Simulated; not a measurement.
# A low-energy model for WS2 (P-6m2): bands, U and J

How strongly is the local Coulomb interaction screened in WS2 (P-6m2)?

Calculated with an electronic-structure code; non-magnetic PBEsol, then constrained RPA, plane waves, PAW.

### 1. Set-up

The structure is hexagonal, space group P-6m2 (No. 187). Conventional cell: a = 3.184 Å, b = 3.184 Å, c = 16.951 Å, α = 90.00°, β = 90.00°, γ = 120.00°. W has 6 S at 2.41 Å nearest. Nearest to S lie 3 W at 2.41 Å. Farther neighbours and most contacts between anions are not listed.

The cell and positions are those that the Materials Project relaxed with its own functionals (PBE, PBE+U or r2SCAN), kept fixed. This is not the form that WS2 usually takes at ambient conditions. At the settings of the band run the largest force is still 0.13 eV/Å. Spin-orbit coupling is left out unless a step names it. The default PAW set here is soft_2. Its files were made with PBE.

### 2. PBEsol bands and orbital weights

This step: DFT, PBEsol, plane waves, PAW.

input.yaml reads:

```yaml
crystal:
  lattice:
    - [-2.75700601, 1.59175823, 0.0]
    - [-6.0e-08, -3.18351636, 0.0]
    - [0.0, 0.0, 16.95057789]
  atoms:
    - { symbol: W, position: [0.33333333, 0.66666667, 0.0] }
    - { symbol: S, position: [0.66666667, 0.33333333, 0.90799949] }
    - { symbol: S, position: [0.66666667, 0.33333333, 0.09200051] }
kpoints:
  mp_grid: { grid: [12, 12, 2] }
  band_path:
    path:
      - [[0.0, 0.0, 0.0], [0.5, 0.0, 0.0], [0.33333333, 0.33333333, 0.0], [0.0, 0.0, 0.0], [0.0, 0.0, 0.5], [0.5, 0.0, 0.5], [0.33333333, 0.33333333, 0.5], [0.0, 0.0, 0.5]]
      - [[0.5, 0.0, 0.5], [0.5, 0.0, 0.0]]
      - [[0.33333333, 0.33333333, 0.5], [0.33333333, 0.33333333, 0.0]]
    npoints: 10
hamiltonian:
  xc: pbesol
scf:
  occupations: { method: gaussian, width: 0.08 }
  n_extra_bands: 19
  max_iter: 150
output:
  eigenvalues: true
  forces: true
  stress: true
  fatbands: true
  write_density: true
  write_potential: true
  elf: true
  volumetric_format: npy
```

The run is started by

```
$ dft run input.yaml --threads 4 --pin off --max-ram 9216MiB --backend cpu --events-out ev --progress --plain --runs-dir out
```

Numbers of over 12 decimals in the logs are rounded to 6 here.

Output:

```text
scf.n_extra_bands = 19 over 13 filled bands (N_el = 26.0): the run solves 32 bands
Engine: dft, aarch64-unknown-linux-gnu
Pseudopotentials: kind: paw
Pseudopotential: W, paw, valence charge 14, recommended cutoff 420 eV (normal), W.paw
Pseudopotential: S, paw, valence charge 6, recommended cutoff 420 eV (normal), S.paw
Functional definition: PBEsol
  exchange = pbesol_x
  correlation = pbesol_c
Crystal: 3 atoms, lattice volume = 148.775 Å³
Basis set: ecut = 420 eV, 2937 PW (Γ), exchange–correlation on 48×48×240 points (8 copies of the dense FFT grid, shifted against one another)
Bands: 32, of which v1, the nominal top of the filled ones, is band 13 counted from 1 (12 counted from 0)
Symmetry: 12 space group operations
Space group: P-6m2 (ITA 187), of the structure as read, at distance tolerance 5.3e-5 Å
k-points: 38 of 288 (time reversal used)
Non-local potential: W, projectors of the file, l = 0: 3, l = 1: 2, l = 2: 2, l = 3: 1
Non-local potential: S, projectors of the file, l = 0: 2, l = 1: 2, l = 2: 2
PAW form: soft (Blöchl's): semilocal exchange-correlation on the pseudo side does not see the compensation charge
PAW frozen core: W, regenerated for the run's functional, and the local potential with it (the file was generated under x = pbe(κ = 0.804, μ = 0.219515), c = pbe(β = 0.066725))
PAW frozen core: S, regenerated for the run's functional, and the local potential with it (the file was generated under x = pbe(κ = 0.804, μ = 0.219515), c = pbe(β = 0.066725))
PAW one-centre angular grid: W, 590 points (default); XC on 64 Gauss nodes
PAW one-centre angular grid: S, 110 points (default); XC on 64 Gauss nodes
Initial density: superposition of atomic densities (neutral atoms: chi_scale 0, normalization atom), corrected by the library's trained network
Initial wavefunctions: pseudopotential atomic-orbital guess
Functional: x = pbesol(κ = 0.804, μ = 0.123457), c = pbesol(β = 0.046)
SCF iter   1: F=—  HF=-12029.048293 eV  |F-HF|=—  |Δ(HF+E_count)|=         —  Δρ=5.46e-3  dr2=9.54e-2  ethr=1.77e-3  ⟨swp⟩=7.6  Hψ=7430  notcnv=0  defer=212
preconditioner: auto → none  [insulator: Δε(μ)=1.675 eV  Ē_g=14.490 eV  σ=0.080 eV  W_gap=1.00  n_scr=10 (ndim 8)  ℏωp=12.9 eV  f_vac=0.610  D(μ)=0.00/eV (n_scr^D=0)  ε∞_Penn≈1.8]
SCF iter   2: F=—  HF=-12029.083637 eV  |F-HF|=—  |Δ(HF+E_count)|=   3.53e-2  Δρ=7.38e-3  dr2=2.90e-1  ethr=3.67e-4  ⟨swp⟩=3.2  Hψ=1990  notcnv=0  defer=554  recentre
SCF iter   3: F=—  HF=-12029.036565 eV  |F-HF|=—  |Δ(HF+E_count)|=   4.71e-2  Δρ=2.00e-3  dr2=5.41e-3  ethr=3.67e-4  ⟨swp⟩=2.1  Hψ=1075  notcnv=0  defer=554
SCF iter   4: F=—  HF=-12029.039618 eV  |F-HF|=—  |Δ(HF+E_count)|=   3.05e-3  Δρ=5.69e-4  dr2=6.17e-4  ethr=2.08e-5  ⟨swp⟩=2.5  Hψ=1604  notcnv=0  defer=552
SCF iter   5: F=—  HF=-12029.039820 eV  |F-HF|=—  |Δ(HF+E_count)|=   2.02e-4  Δρ=2.13e-4  dr2=7.56e-5  ethr=2.37e-6  ⟨swp⟩=2.5  Hψ=981  notcnv=0  defer=552
SCF iter   6: F=—  HF=-12029.039807 eV  |F-HF|=—  |Δ(HF+E_count)|=   1.27e-5  Δρ=4.54e-5  dr2=6.19e-6  ethr=2.91e-7  ⟨swp⟩=2.9  Hψ=1412  notcnv=0  defer=552
SCF iter   7: F=—  HF=-12029.039806 eV  |F-HF|=—  |Δ(HF+E_count)|=   1.46e-6  Δρ=1.76e-5  dr2=1.24e-6  ethr=2.38e-8  ⟨swp⟩=2.6  Hψ=959  notcnv=0  defer=552
SCF iter   8: F=-12029.039805 eV  HF=-12029.039805 eV  |F-HF|=2.79e-8  |Δ(HF+E_count)|=   3.06e-7  Δρ=2.67e-6  dr2=3.25e-8  ethr=3.85e-10  ⟨swp⟩=19.6  Hψ=11873  notcnv=0
SCF 1 converged in 8 iterations: F = -12029.039805 eV  dr2 = 3.25e-8
  greatest PAW one-centre occupation: 1.000 electrons in one spin orbital (limit 2), on the W atom at site 0 (counted from 0), in its partial waves of l = 0
NSCF: frozen V_eff on 93 k-points
WARN: The output density's exchange-correlation potential varies sharply where the density is thin. Do not read a vacuum level from v_tot or v_xc, or from such a field of the output density. On a cell that repeats whose density bears no net charge and no dipole along the vacuum's axis use v_es (v_loc + v_h of the components); under efield.dipole_correction with no amplitude use v_es + v_field, which holds any externa [...]
SCF converged after 8 iterations
Free energy (F): -12029.039805 eV
Harris-Foulkes:  -12029.039805 eV  (|F-HF|=2.79e-8)
Internal energy: -12029.039805 eV  (E = F + TS)
E sigma→0 (E₀):  -12029.039805 eV
Fermi energy:    1.110019 eV
--- Per-component energies (eV) ---
  E_band       = -467.631142
  E_kinetic    = 665.195606
  E_local      = -12408.879867  (includes V_loc(G=0)·N_el)
  E_nonlocal   = 60.230377
  E_hartree    = 5883.562782
  E_xc         = -457.947958
  E_vxc        = -413.966470  (∫ρ·V_xc dr)
  E_paw        = -9604.435266  (= ΣΔE_a)
  E_vpaw       = -137.321633  (= ΣTr[D̂ρ^β])
  E_aug_tail   = -0.000064  (compensation charges beyond the density's cutoff)
  E_ewald      = 3832.888893
  E_core_change = 0.345691  (= ΣΔE_core)
  E_smearing   = -0.000000  (= −TS)
  E_closure    = 0.000000  (closes the sum)
  Σ components = -12029.039805   (vs F -12029.039805, Δ=0.00e0)
--- Forces (eV/Å), atoms counted from 1 ---
  atom   1  W     -0.00000000    -0.00000000     0.00000000
  atom   2  S      0.00000000     0.00000000     0.12548138
  atom   3  S      0.00000000     0.00000000    -0.12548138
  max |Σ_I F_I| component: 4.39e-17 eV/Å
--- Stress (GPa, compression-positive) ---
       -1.410095       0.000000       0.000000
        0.000000      -1.410095       0.000000
        0.000000       0.000000      -0.421494
  P = ⅓ Tr σ = -1.0806 GPa (-10.806 kbar)
--- Band table (eV; the first three rows and the last of 38) ---
  k-point 0: bands = [... 9 lower, -1.8301, -1.4209, -1.4209, 0.2241, 3.1164, 3.1164, 3.3183, 3.3183, ... 15 higher]
  k-point 1: bands = [... 9 lower, -1.8301, -1.4209, -1.4209, 0.2241, 3.1164, 3.1164, 3.3183, 3.3183, ... 15 higher]
  k-point 2: bands = [... 9 lower, -2.2735, -1.6011, -1.1725, 0.1617, 3.0101, 3.0357, 3.2120, 3.3338, ... 15 higher]
  k-point 37: bands = [... 9 lower, -3.6528, -3.0053, -2.0882, 0.2146, 1.9979, 3.5897, 4.3009, 5.7788, ... 15 higher]
```

Elapsed: 15 s, on 4 threads of Arm Neoverse V1, shared host; peak memory 0.6 GiB; 58 s of CPU time.

The column dr2 measures how far the density is from self-consistency, as an energy; F and HF (Harris–Foulkes) agree once it is small.

This step gave:

| Property | Result |
| --- | --- |
| pressure | -1.081 GPa |
| filled bands | 13 |
| gap | 1.774 eV |
| valence top at | Γ |
| conduction bottom at | K |
| least direct gap | 1.783 eV |

The gap is indirect, with the least direct gap 0.010 eV higher.

Electronic bands along the path, in eV, zero at the Fermi level:

```csv
point,band 10,band 11,band 12,band 13,band 14,band 15,band 16,band 17
Γ,-2.94,-2.53,-2.53,-0.89,2.01,2.01,2.21,2.21
halfway,-3.60,-2.93,-2.48,-1.74,1.47,1.69,2.27,3.25
M,-4.32,-2.95,-2.15,-1.80,1.95,2.41,3.15,3.89
halfway,-4.32,-3.68,-2.97,-1.33,1.63,2.68,2.97,3.90
K,-4.76,-4.12,-3.20,-0.90,0.89,2.48,3.19,4.67
halfway,-4.33,-3.18,-2.20,-1.75,1.17,1.93,2.09,3.71
Γ,-2.94,-2.53,-2.53,-0.89,2.01,2.01,2.21,2.21
halfway,-2.94,-2.53,-2.53,-0.89,2.01,2.01,2.21,2.21
A,-2.94,-2.53,-2.53,-0.89,2.01,2.01,2.21,2.21
halfway,-3.60,-2.93,-2.48,-1.74,1.47,1.69,2.27,3.25
L,-4.32,-2.95,-2.15,-1.80,1.95,2.41,3.15,3.89
halfway,-4.32,-3.68,-2.97,-1.33,1.63,2.68,2.97,3.90
H,-4.76,-4.12,-3.20,-0.90,0.89,2.48,3.19,4.67
halfway,-4.33,-3.18,-2.20,-1.75,1.17,1.93,2.09,3.71
A,-2.94,-2.53,-2.53,-0.89,2.01,2.01,2.21,2.21
jump to L,-4.32,-2.95,-2.15,-1.80,1.95,2.41,3.15,3.89
halfway,-4.32,-2.95,-2.15,-1.80,1.95,2.41,3.15,3.89
M,-4.32,-2.95,-2.15,-1.80,1.95,2.41,3.15,3.89
jump to H,-4.76,-4.12,-3.20,-0.90,0.89,2.48,3.19,4.67
halfway,-4.76,-4.12,-3.20,-0.90,0.89,2.48,3.19,4.67
K,-4.76,-4.12,-3.20,-0.90,0.89,2.48,3.19,4.67
```

Of the projections kept (W 5d, S 3p), the largest for each band there; the rest of the weight can lie on other orbitals:

```csv
point,band 10,band 11,band 12,band 13,band 14,band 15,band 16,band 17
Γ,S 3p 0.99,W 5d 0.51,W 5d 0.51,W 5d 0.61,S 3p 0.51,S 3p 0.51,S 3p 0.64,S 3p 0.64
M,S 3p 0.50,S 3p 0.82,S 3p 0.92,W 5d 0.50,W 5d 0.94,W 5d 0.76,W 5d 0.42,S 3p 0.50
K,S 3p 0.63,S 3p 0.97,S 3p 0.68,W 5d 0.78,W 5d 0.80,W 5d 0.44,W 5d 0.61,W 5d 0.56
Γ,S 3p 0.99,W 5d 0.51,W 5d 0.51,W 5d 0.61,S 3p 0.51,S 3p 0.51,S 3p 0.64,S 3p 0.64
A,S 3p 0.99,W 5d 0.51,W 5d 0.51,W 5d 0.61,S 3p 0.51,S 3p 0.51,S 3p 0.64,S 3p 0.64
L,S 3p 0.50,S 3p 0.82,S 3p 0.92,W 5d 0.50,W 5d 0.94,W 5d 0.76,W 5d 0.42,S 3p 0.50
```

ELF in the ca plane at fractional y = 0.333, with atoms of S within 0.2 Å of it. It is the smooth field of the valence electrons, not physical close to the nuclei.

Values, 5 rows by 16 columns, each cell a mean:
```
0.42 0.75 0.82 0.28 0.01 0.00 0.00 0.00 0.00 0.00 0.00 0.00 0.18 0.76 0.77 0.54
0.45 0.33 0.91 0.46 0.03 0.00 0.00 0.00 0.00 0.00 0.00 0.01 0.33 0.89 0.39 0.52
0.42 0.73 0.81 0.29 0.01 0.00 0.00 0.00 0.00 0.00 0.00 0.00 0.19 0.76 0.75 0.53
0.27 0.42 0.24 0.03 0.00 0.00 0.00 0.00 0.00 0.00 0.00 0.00 0.02 0.19 0.42 0.28
0.25 0.41 0.22 0.03 0.00 0.00 0.00 0.00 0.00 0.00 0.00 0.00 0.01 0.17 0.40 0.26
```
Columns run along c (17.0 Å), rows up along a (3.2 Å). Atoms in or near the plane, at fractional coordinates: S at (0.91, 0.67), S at (0.09, 0.67).

Valence density in the ca plane at fractional y = 0.333, with atoms of S within 0.2 Å of it. It is the smooth field of the valence electrons, not physical close to the nuclei.

Ten even steps from '0' (0.0 e/Å³) to '9' (1.1 e/Å³), each cell a mean:
```
33587520000000000000000000000000000001478743
24898951000000000000000000000000000003898963
24963972000000000000000000000000000014973963
24899951000000000000000000000000000003799963
33577520000000000000000000000000000001367643
64322100000000000000000000000000000000122335
85211000000000000000000000000000000000011237
54332100000000000000000000000000000000123334
```
Columns run along c (17.0 Å), rows up along a (3.2 Å). Atoms in or near the plane, at fractional coordinates: S at (0.91, 0.67), S at (0.09, 0.67).

### 3. Constrained RPA: W d, bands v1 to c4, 6×6×2 mesh, medium accuracy

Constrained RPA screens the interaction with every transition except those inside the target bands, which a later many-body model would treat itself.

This step: constrained RPA on PBEsol, plane waves, PAW.

input.yaml, the sections that differ from step 2:

```yaml
kpoints:
  mp_grid: { grid: [12, 12, 2] }
output:
  crpa:
    kmesh: [6, 6, 2]
    target_bands: [v1, c4]
    projections: [{ species: W, l: d, shell: 5 }]
  local_orbitals:
    kmesh: [12, 12, 4]
    orbitals: [{ species: W, l: d, shell: 5 }]
    window: { bands: [v1, c4] }
    seedname: lo
# crystal, hamiltonian, scf: as in step 2
```

Output:

```text
[...]
Crystal: 3 atoms, lattice volume = 148.775 Å³
Basis set: ecut = 420 eV, 2937 PW (Γ)
Bands: 32, of which v1, the nominal top of the filled ones, is band 13 counted from 1 (12 counted from 0)
Symmetry: 12 space group operations
[...]
k-points: 38 of 288 (time reversal used)
[...]
SCF iter   1: F=—  HF=-12029.048398 eV  |F-HF|=—  |Δ(HF+E_count)|=         —  Δρ=5.46e-3  dr2=9.54e-2  ethr=1.77e-3  ⟨swp⟩=7.6  Hψ=7426  notcnv=0  defer=213
[...]
SCF iter   8: F=-12029.039821 eV  HF=-12029.039821 eV  |F-HF|=1.50e-8  |Δ(HF+E_count)|=   2.77e-7  Δρ=1.99e-6  dr2=1.75e-8  ethr=3.85e-10  ⟨swp⟩=11.0  Hψ=8327  notcnv=0
SCF 1 converged in 8 iterations: F = -12029.039821 eV  dr2 = 1.75e-8
[...]
NSCF: frozen V_eff on 60 k-points
[...]
cRPA screening: q 1/72
cRPA screening: q 2/72
cRPA screening: q 3/72
cRPA screening: q 9/72 (q-point 4)
cRPA screening: q 15/72 (q-point 5)
cRPA screening: q 21/72 (q-point 6)
cRPA screening: q 27/72 (q-point 7)
cRPA screening: q 30/72 (q-point 8)
cRPA screening: q 33/72 (q-point 15)
cRPA screening: q 39/72 (q-point 16)
cRPA screening: q 45/72 (q-point 17)
cRPA screening: q 57/72 (q-point 18)
cRPA screening: q 69/72 (q-point 29)
cRPA screening: q 71/72 (q-point 30)
SCF converged after 8 iterations
Free energy (F): -12029.039821 eV
[...]
Internal energy: -12029.039821 eV  (E = F + TS)
E sigma→0 (E₀):  -12029.039821 eV
Fermi energy:    1.110003 eV
[...]
--- Band table (eV; the first three rows and the last of 38) ---
  k-point 0: bands = [... 9 lower, -1.8301, -1.4209, -1.4209, 0.2241, 3.1164, 3.1164, 3.3182, 3.3182, ... 15 higher]
  k-point 1: bands = [... 9 lower, -1.8301, -1.4209, -1.4209, 0.2241, 3.1164, 3.1164, 3.3182, 3.3182, ... 15 higher]
  k-point 2: bands = [... 9 lower, -2.2735, -1.6011, -1.1726, 0.1617, 3.0101, 3.0357, 3.2120, 3.3337, ... 15 higher]
  k-point 37: bands = [... 9 lower, -3.6528, -3.0054, -2.0882, 0.2146, 1.9979, 3.5897, 4.3009, 5.7788, ... 15 higher]
--- cRPA (band scheme, projected local orbitals): target bands 13..17 (1-based), 5 Wannier function(s), 6×6×2 mesh, 34 bands' worth read of 39 solved, ecut_chi 136.0 eV, v(q+G=0) probe_charge, pair densities all_electron ---
  bands read: the sum over 34 bands ends inside a degenerate multiplet in 1 slot, whose members it reads at an even weight; the widest, k=1: bands 34 to 35 (counted from 1) at 1/2 each
  χ-basis size per q: N_G = 476..564
  window electrons = 2.0000, filled by tetrahedron_uncorrected; constrained ε̄⁻¹(q = 0, 0) head = 0.407115; min gauge Gram eig = 0.3372
  Kanamori averages over each shell's own Wannier functions (sites counted from 0, functions from 1):
    Site 0, 5D, 5 of 5 d orbitals (Wannier functions 1, 2, 3, 4, 5; wannier90's mr 1, 2, 3, 4, 5):
      screened: U = 2.6946 eV, U' = 2.3365 eV, J = 0.1788 eV
      screened d-shell averages: U_bar = F0 = 2.4082 eV, J_bar = 0.2504 eV
      screened, to within: U = 6.1e-3 eV, U' = 6.1e-3 eV, J = 2.5e-4 eV
      screened d-shell averages, to within: U_bar = 5.7e-3 eV, J_bar = 3.4e-4 eV
      bare: V = 8.3477 eV, V' = 7.7787 eV, J = 0.2731 eV
      bare d-shell averages: V_bar = F0 = 7.8925 eV, J_bar = 0.3869 eV
  Hermiticity witness max|P − P†| over intra, direct and exchange elements: 5.33e-15 eV (screened), 8.88e-16 eV (bare)
  Reality witness max|Im| over intra, direct and exchange elements: 4.10e-10 eV (screened), 1.15e-11 eV (bare)
```

It took 3 min on 4 threads; peak memory 0.82 GiB; 12 min of CPU time.

This step gave:

```
U                                                 : 2.695 eV
U prime (inter-orbital)                           : 2.337 eV
J                                                 : 0.1788 eV
bare V                                            : 8.348 eV
bare J                                            : 0.2731 eV
stated bound on U                                 : 0.006031 eV
U over bare V                                     : 0.3228
electrons in the window                           : 2
head of the constrained inverse dielectric matrix : 0.4071
least eigenvalue of the projection's overlap      : 0.3372
target functions                                  : 5
bands in the sums                                 : 34
r.m.s. miss of the model bands                    : 0.004193 eV
width of the target bands                         : 6.770 eV
weight of the projected orbitals in the window    : 0.5709
```

On the W d shell, screening brings the on-site interaction from 8.3 eV down to U = 2.69 eV.

Kanamori averages over each shell's functions. Crpa shells, by row:

```csv
site,element,shell,orbitals,U (eV),U' (eV),J (eV),bare V (eV),bare V' (eV),bare J (eV),bound on U (eV)
1,W,5D,5,2.695,2.337,0.1788,8.348,7.779,0.2731,0.006031
```

Density-density elements U_iijj, eV. U matrix, by row:

```csv
orbital,W1 dz2,W1 dxz,W1 dyz,W1 dx2-y2,W1 dxy
W1 dz2,2.942,2.415,2.415,2.388,2.388
W1 dxz,2.415,2.576,2.221,2.277,2.286
W1 dyz,2.415,2.221,2.576,2.286,2.277
W1 dx2-y2,2.388,2.277,2.286,2.689,2.413
W1 dxy,2.388,2.286,2.277,2.413,2.689
```

Exchange elements U_ijji, eV. J matrix, by row:

```csv
orbital,W1 dz2,W1 dxz,W1 dyz,W1 dx2-y2,W1 dxy
W1 dz2,-,0.132,0.132,0.244,0.244
W1 dxz,0.132,-,0.178,0.187,0.173
W1 dyz,0.132,0.178,-,0.173,0.187
W1 dx2-y2,0.244,0.187,0.173,-,0.138
W1 dxy,0.244,0.173,0.187,0.138,-
```

Projected local orbitals of the target window. The electronic bands at the labelled points (eV, zero at the Fermi level; v1 is the highest filled band, c1 the lowest empty one):

```csv
point,v1,c1,c2,c3,c4
Γ,-0.89,2.01,2.01,2.21,2.21
halfway,-1.74,1.47,1.69,2.27,3.25
M,-1.80,1.95,2.41,3.15,3.89
halfway,-1.33,1.63,2.68,2.97,3.90
K,-0.90,0.89,2.48,3.19,4.67
halfway,-1.75,1.17,1.93,2.09,3.71
Γ,-0.89,2.01,2.01,2.21,2.21
halfway,-0.89,2.01,2.01,2.21,2.21
A,-0.89,2.01,2.01,2.21,2.21
halfway,-1.74,1.47,1.69,2.27,3.25
L,-1.80,1.95,2.41,3.15,3.89
halfway,-1.33,1.63,2.68,2.97,3.90
H,-0.90,0.89,2.48,3.19,4.67
halfway,-1.75,1.17,1.93,2.09,3.71
A,-0.89,2.01,2.01,2.21,2.21
jump to L,-1.80,1.95,2.41,3.15,3.89
halfway,-1.80,1.95,2.41,3.15,3.89
M,-1.80,1.95,2.41,3.15,3.89
jump to H,-0.90,0.89,2.48,3.19,4.67
halfway,-0.90,0.89,2.48,3.19,4.67
K,-0.90,0.89,2.48,3.19,4.67
```

The same for Kohn-Sham, solved directly:

```csv
point,v1,c1,c2,c3,c4
Γ,-0.89,2.01,2.01,2.21,2.21
M,-1.80,1.95,2.41,3.15,3.89
K,-0.90,0.89,2.48,3.19,4.67
Γ,-0.89,2.01,2.01,2.21,2.21
A,-0.89,2.01,2.01,2.21,2.21
L,-1.80,1.95,2.41,3.15,3.89
H,-0.90,0.89,2.48,3.19,4.67
A,-0.89,2.01,2.01,2.21,2.21
L,-1.80,1.95,2.41,3.15,3.89
M,-1.80,1.95,2.41,3.15,3.89
H,-0.90,0.89,2.48,3.19,4.67
K,-0.90,0.89,2.48,3.19,4.67
```

The first set of electronic bands as a text plot (rows in eV, shown from -2.1 to 2.2 only):

```
    2.1 |++ +   +           ++  +++++++    +           ++  +++
    1.9 |+++   +++++         +++++   +++  ++++++        +++++ ++
    1.7 |   ++++    +         + +       +++     +        + +
    1.5 |  ++++          +++   +       +++           ++   +
    1.4 |            +      + +                        + +
    1.2 |               +    +                   +  +   +
    1.0 |             ++                          +
    0.8 |                                          +            +
    0.6 |
    0.5 |
    0.3 |
    0.1 |
   -0.1 |
   -0.2 |
   -0.4 |
   -0.6 |
   -0.8 |
   -0.9 |**           **        *******           **       ***  *
   -1.1 |  *            *              *         *  *
   -1.3 |            *   **    *                *    *    *
   -1.5 |   *       *         *                *         *
   -1.7 |    *     *       *            *     *       *
   -1.8 |        **         **              **         **     **
   -2.0 |     ***                        ***
         Γ        M    K          Γ A        L     H        A|M|K
```

Onsite levels, by row:

```csv
orbital,level less Fermi level (eV)
W1 dz2,0.2972
W1 dxz,3.077
W1 dyz,3.077
W1 dx2-y2,0.93
W1 dxy,0.93
```

Largest distinct elements between sites. Hoppings, by row:

```csv
from,to,cell,distance (Å),t (eV)
W1 dz2,W1 dxy,1 1 0,3.184,0.6118
W1 dxy,W1 dx2-y2,-1 -1 0,3.184,-0.5965
W1 dx2-y2,W1 dz2,1 1 0,3.184,0.5898
W1 dx2-y2,W1 dz2,0 1 0,3.184,-0.4698
W1 dxy,W1 dz2,0 -1 0,3.184,0.4098
W1 dx2-y2,W1 dxy,0 1 0,3.184,0.3764
W1 dxy,W1 dxy,0 -1 0,3.184,0.3397
W1 dxz,W1 dyz,-2 0 0,6.367,-0.2915
W1 dz2,W1 dz2,-1 -1 0,3.184,-0.2387
W1 dx2-y2,W1 dx2-y2,-1 0 0,3.184,0.2126
W1 dyz,W1 dyz,0 1 0,3.184,-0.21
W1 dz2,W1 dxy,-1 0 0,3.184,-0.2019
```

(Part 1 of 2 ends here.)

[Paths, hosts, dates, memory and timing lines, banners, echoed tables and standing remarks are left out of the program output.]

[Logs are printed without paths, hosts, clocks, repeated set-up lines and the standing remarks that a program may print on its own settings, such as how far it seeks lower states.]

[Runs of the session that timed out or met a known fault of the program may be left out.]

[Hosts, paths, dates, database ids (printed as entryN), source tags and the programs' standing remarks are cut or masked in the printed files.]
